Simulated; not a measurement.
# Collinear magnetic orders of CrBr2, part 2 of 2

Wanted: the moments of CrBr2 and the energy of each order that was tried.

Plane-wave spin-polarised DFT; first run at PBEsol with U = 3.5 eV on Cr d; each input names its own settings.

So far, largest site moment (μB): step 2 (run 1 (ferro +)) 3.59; step 3 (order 2, typed as antiferro q=(0,1/2,0) +−) 3.58; step 4 (order 3, typed as antiferro q=(1/2,1/2,0) +−) 3.59.

## Step 5: Order 4, typed as antiferro q=(0,1/2,0) +−

Level of this step: PBEsol with U = 3.5 eV on Cr d; plane-wave spin-polarised DFT, collinear, PAW, self-consistent single point; PAW set soft_1.

The same order again, its shells started from the orbital state of the lowest run.

The input, input.yaml:

```yaml
crystal:
  lattice:
    - [3.744669, -1.831055, 0.0]
    - [7.489338, 3.66211, 0.0]
    - [-0.726847, 0.0, 6.465946]
  atoms:
    - { symbol: Cr, position: [0.0, 0.0, 0.0], spin: 3.0 }
    - { symbol: Cr, position: [0.0, 0.5, 0.0], spin: -3.0 }
    - { symbol: Br, position: [0.645774, 0.322887, 0.233228] }
    - { symbol: Br, position: [0.645774, 0.822887, 0.233228] }
    - { symbol: Br, position: [0.354226, 0.177113, 0.766772] }
    - { symbol: Br, position: [0.354226, 0.677113, 0.766772] }
magnetization:
  spin_polarized: true
kpoints:
  mp_grid: { grid: [8, 4, 4] }
hamiltonian:
  xc: pbesol
  hubbard:
    occupation_matrices:
      a0_more:
        matrix:
          - [0.9937, 0.001, 0.0, -0.0001, 0.0]
          - [0.001, 0.9872, 0.0, -0.005, 0.0]
          - [0.0, 0.0, 0.536, 0.0, 0.2814]
          - [-0.0001, -0.005, 0.0, 0.9905, 0.0]
          - [0.0, 0.0, 0.2814, 0.0, 0.8222]
      a0_less:
        matrix:
          - [0.0334, -0.0054, 0.0, 0.004, 0.0]
          - [-0.0054, 0.0469, 0.0, 0.0113, 0.0]
          - [0.0, 0.0, 0.1378, 0.0, -0.0659]
          - [0.004, 0.0113, 0.0, 0.0479, 0.0]
          - [0.0, 0.0, -0.0659, 0.0, 0.0718]
    sites:
      - { site: 0, l: d, u_eff: 3.5, starting_ns: [{ spin: up, occupation_matrix: a0_more }, { spin: down, occupation_matrix: a0_less }] }
      - { site: 1, l: d, u_eff: 3.5, starting_ns: [{ spin: up, occupation_matrix: a0_less }, { spin: down, occupation_matrix: a0_more }] }
    projectors: ortho-atomic
  pseudopotentials: { kind: paw, paw: { folder: soft_1 }, xc_functional: pbe }
scf:
  occupations: { method: fermi_dirac, width: 0.05 }
  lower_state_search: "off"
checkpoint:
  write: ground.run
  compress: false
  write_wavefunctions: false
  write_every: 100000
```

Started as:

```
dft run input.yaml --threads 4 --pin off --max-ram 8192MiB --backend cpu --events-out ev --progress --plain --runs-dir out
```

Numbers of over 12 decimals in the logs are rounded to 6 here.

The log of the run:

```text
[...]
Crystal: 6 atoms, lattice volume = 177.340 Å³
Basis set: ecut = 420 eV, 3447 PW (Γ)
Bands: 38, of which v1, the nominal top of the filled ones, is band 28 counted from 1 (27 counted from 0)
Symmetry: 2 space group operations
[...]
k-points: 68 of 128
[...]
Starting moments: Σ|m| = 6 μB on 2 of 6 sites
[...]
Free energy (F): -17645.320246 eV
[...]
Internal energy: -17645.320246 eV  (E = F + TS)
E sigma→0 (E₀):  -17645.320246 eV
Fermi energy:    4.209026 eV
[...]
--- Specified on-site occupations, and those of the state reported ---
  electrons in the specified blocks: 9.3348 specified, 9.3393 found
[...]
Occupation matrices written to <dir>
[key lines of the parts left out:]
SCF converged after 12 iterations
Magnetization: 0.0000 μB (28.0000 up, 28.0000 down)
```

Wall time 6 s (4 threads of Arm Neoverse V2, shared host); peak memory 0.99 GiB; 23 s of CPU time.

The run ends antiferromagnetic, with moments up to 3.58 μB, 0.0842 meV an atom below the first run in free energy.

It ends on the same state as the earlier run of this order.

## Step 6: Order 5, typed as ferro +

The same order again, its shells started from the orbital state of the lowest run.

Changes to input.yaml since step 5:

```diff
@@ -3,3 +3,3 @@
     - [3.744669, -1.831055, 0.0]
-    - [7.489338, 3.66211, 0.0]
+    - [3.744669, 1.831055, 0.0]
     - [-0.726847, 0.0, 6.465946]
@@ -7,7 +7,4 @@
     - { symbol: Cr, position: [0.0, 0.0, 0.0], spin: 3.0 }
-    - { symbol: Cr, position: [0.0, 0.5, 0.0], spin: -3.0 }
-    - { symbol: Br, position: [0.645774, 0.322887, 0.233228] }
-    - { symbol: Br, position: [0.645774, 0.822887, 0.233228] }
-    - { symbol: Br, position: [0.354226, 0.177113, 0.766772] }
-    - { symbol: Br, position: [0.354226, 0.677113, 0.766772] }
+    - { symbol: Br, position: [0.645774, 0.645774, 0.233228] }
+    - { symbol: Br, position: [0.354226, 0.354226, 0.766772] }
 magnetization:
@@ -15,3 +12,3 @@
 kpoints:
-  mp_grid: { grid: [8, 4, 4] }
+  mp_grid: { grid: [8, 8, 4] }
 hamiltonian:
@@ -36,3 +33,2 @@
       - { site: 0, l: d, u_eff: 3.5, starting_ns: [{ spin: up, occupation_matrix: a0_more }, { spin: down, occupation_matrix: a0_less }] }
-      - { site: 1, l: d, u_eff: 3.5, starting_ns: [{ spin: up, occupation_matrix: a0_less }, { spin: down, occupation_matrix: a0_more }] }
     projectors: ortho-atomic
```

The log of the run:

```text
[...]
Crystal: 3 atoms, lattice volume = 88.670 Å³
Basis set: ecut = 420 eV, 1723 PW (Γ)
Bands: 20, of which v1, the nominal top of the filled ones, is band 14 counted from 1 (13 counted from 0)
Symmetry: 4 space group operations
[...]
k-points: 78 of 256
[...]
Starting moments: Σ|m| = 3 μB on 1 of 3 sites
[...]
Free energy (F): -8822.659870 eV
[...]
Internal energy: -8822.659870 eV  (E = F + TS)
E sigma→0 (E₀):  -8822.659870 eV
Entropy (-TS):   -0.000000 eV (-0.000 meV/atom)
Fermi energy:    4.302660 eV
[...]
--- Specified on-site occupations, and those of the state reported ---
  electrons in the specified blocks: 4.6674 specified, 4.6657 found
[...]
Occupation matrices written to <dir>
[key lines of the parts left out:]
SCF converged after 11 iterations
Magnetization: 4.0000 μB (16.0000 up, 12.0000 down)
```

It took 3.2 s on 4 threads; peak memory 0.51 GiB.

The run ends ferromagnetic, with moments up to 3.59 μB.

It ends on the same state as the earlier run of this order.

## Step 7: The states side by side

Lowest of the starts tried; no proof of the ground state. Ranking, by row:

```csv
typed order,final state,order kept,energy over the lowest (meV an atom),energy (meV a magnetic atom),largest moment (μB),net moment (μB a cell),atoms
"antiferro q=(1/2,1/2,0) +-",antiferromagnetic,yes,0,0,3.586,0,6
"antiferro q=(0,1/2,0) +-",antiferromagnetic,yes,1.25,3.751,3.577,0,6
ferro +,ferromagnetic,yes,1.335,4.004,3.59,4,3
```

## Step 8: Check by the couplings

Couplings from a run on the lowest state (constrained moments), the nearest shells, then any above a tenth of the largest J:

```csv
pair,distance (Å),mean J (meV),range within the shell (meV)
Cr–Cr,3.66,0.594,0
Cr–Cr,4.17,-0.638,0
Cr–Cr,6.51,0.00167,0
Cr–Cr,6.65,-6.5e-4,0
Cr–Cr,7.32,-0.411,0
Cr–Cr,7.37,0.0196,0
Cr–Cr,7.47,0.00916,0
Cr–Cr,7.49,-0.00725,0
```

With E = −Σ J e·e over ordered pairs, summed pair by pair out to 11.61 Å, the orders cost (meV a magnetic atom):

```csv
typed order,self-consistent,from the couplings
"antiferro q=(1/2,1/2,0) +-",0.0,0.0
"antiferro q=(0,1/2,0) +-",3.8,4.9
ferro +,4.0,5.1
```

## Step 9: Summary of results

```
lowest state found                : antiferromagnetic (typed antiferro q=(1/2,1/2,0) +−)
largest site moment in that state : 3.59 μB
net moment a cell in that state   : 0 μB
next state                        : antiferromagnetic, 3.75 meV a magnetic atom higher
```

**Reading.** Of the runs that finished, the antiferromagnetic state from the start «antiferro q=(1/2,1/2,0) +−» lies lowest, with moments up to 3.59 μB, 3.8 meV a magnetic atom below the next, another antiferromagnetic state. The moments on Cr change by no more than 1 % between the orders, so they keep their size. A coupling run on the lowest state with moments reads a negative rotation (-0.035 meV a cell at q = (0.25, 0.12, -0.50) of its cell, a point of a coarse mesh), so another order, collinear or not, may lie lower; for orders in the ranking the self-consistent energies outweigh this reading. The couplings rank the orders as the self-consistent runs do; the largest miss is 1.17 meV, on an order at 3.75 meV.

To bear in mind: Only 3 distinct collinear end states were compared; further patterns, canted and longer-period orders are not in the ranking. The cell is a computed entry of a database, at its computed volume; whether it is the phase that this substance takes at low temperature was not checked, so the results belong to this structure alone. The program's own search for lower states was off in the run that this rests on.

[Logs and program files are shortened in this print: banners, set-up blocks, solver, clock and traceback lines can be left out without a mark of their own.]

[Logs are printed without paths, hosts, clocks, repeated set-up lines and the standing remarks that a program may print on its own settings, such as how far it seeks lower states.]

[Hosts, paths, dates, database ids (printed as entryN), source tags and the programs' standing remarks are cut or masked in the printed files.]

[Where a cell is said to come from a database of computed structures, the database is the Materials Project.]
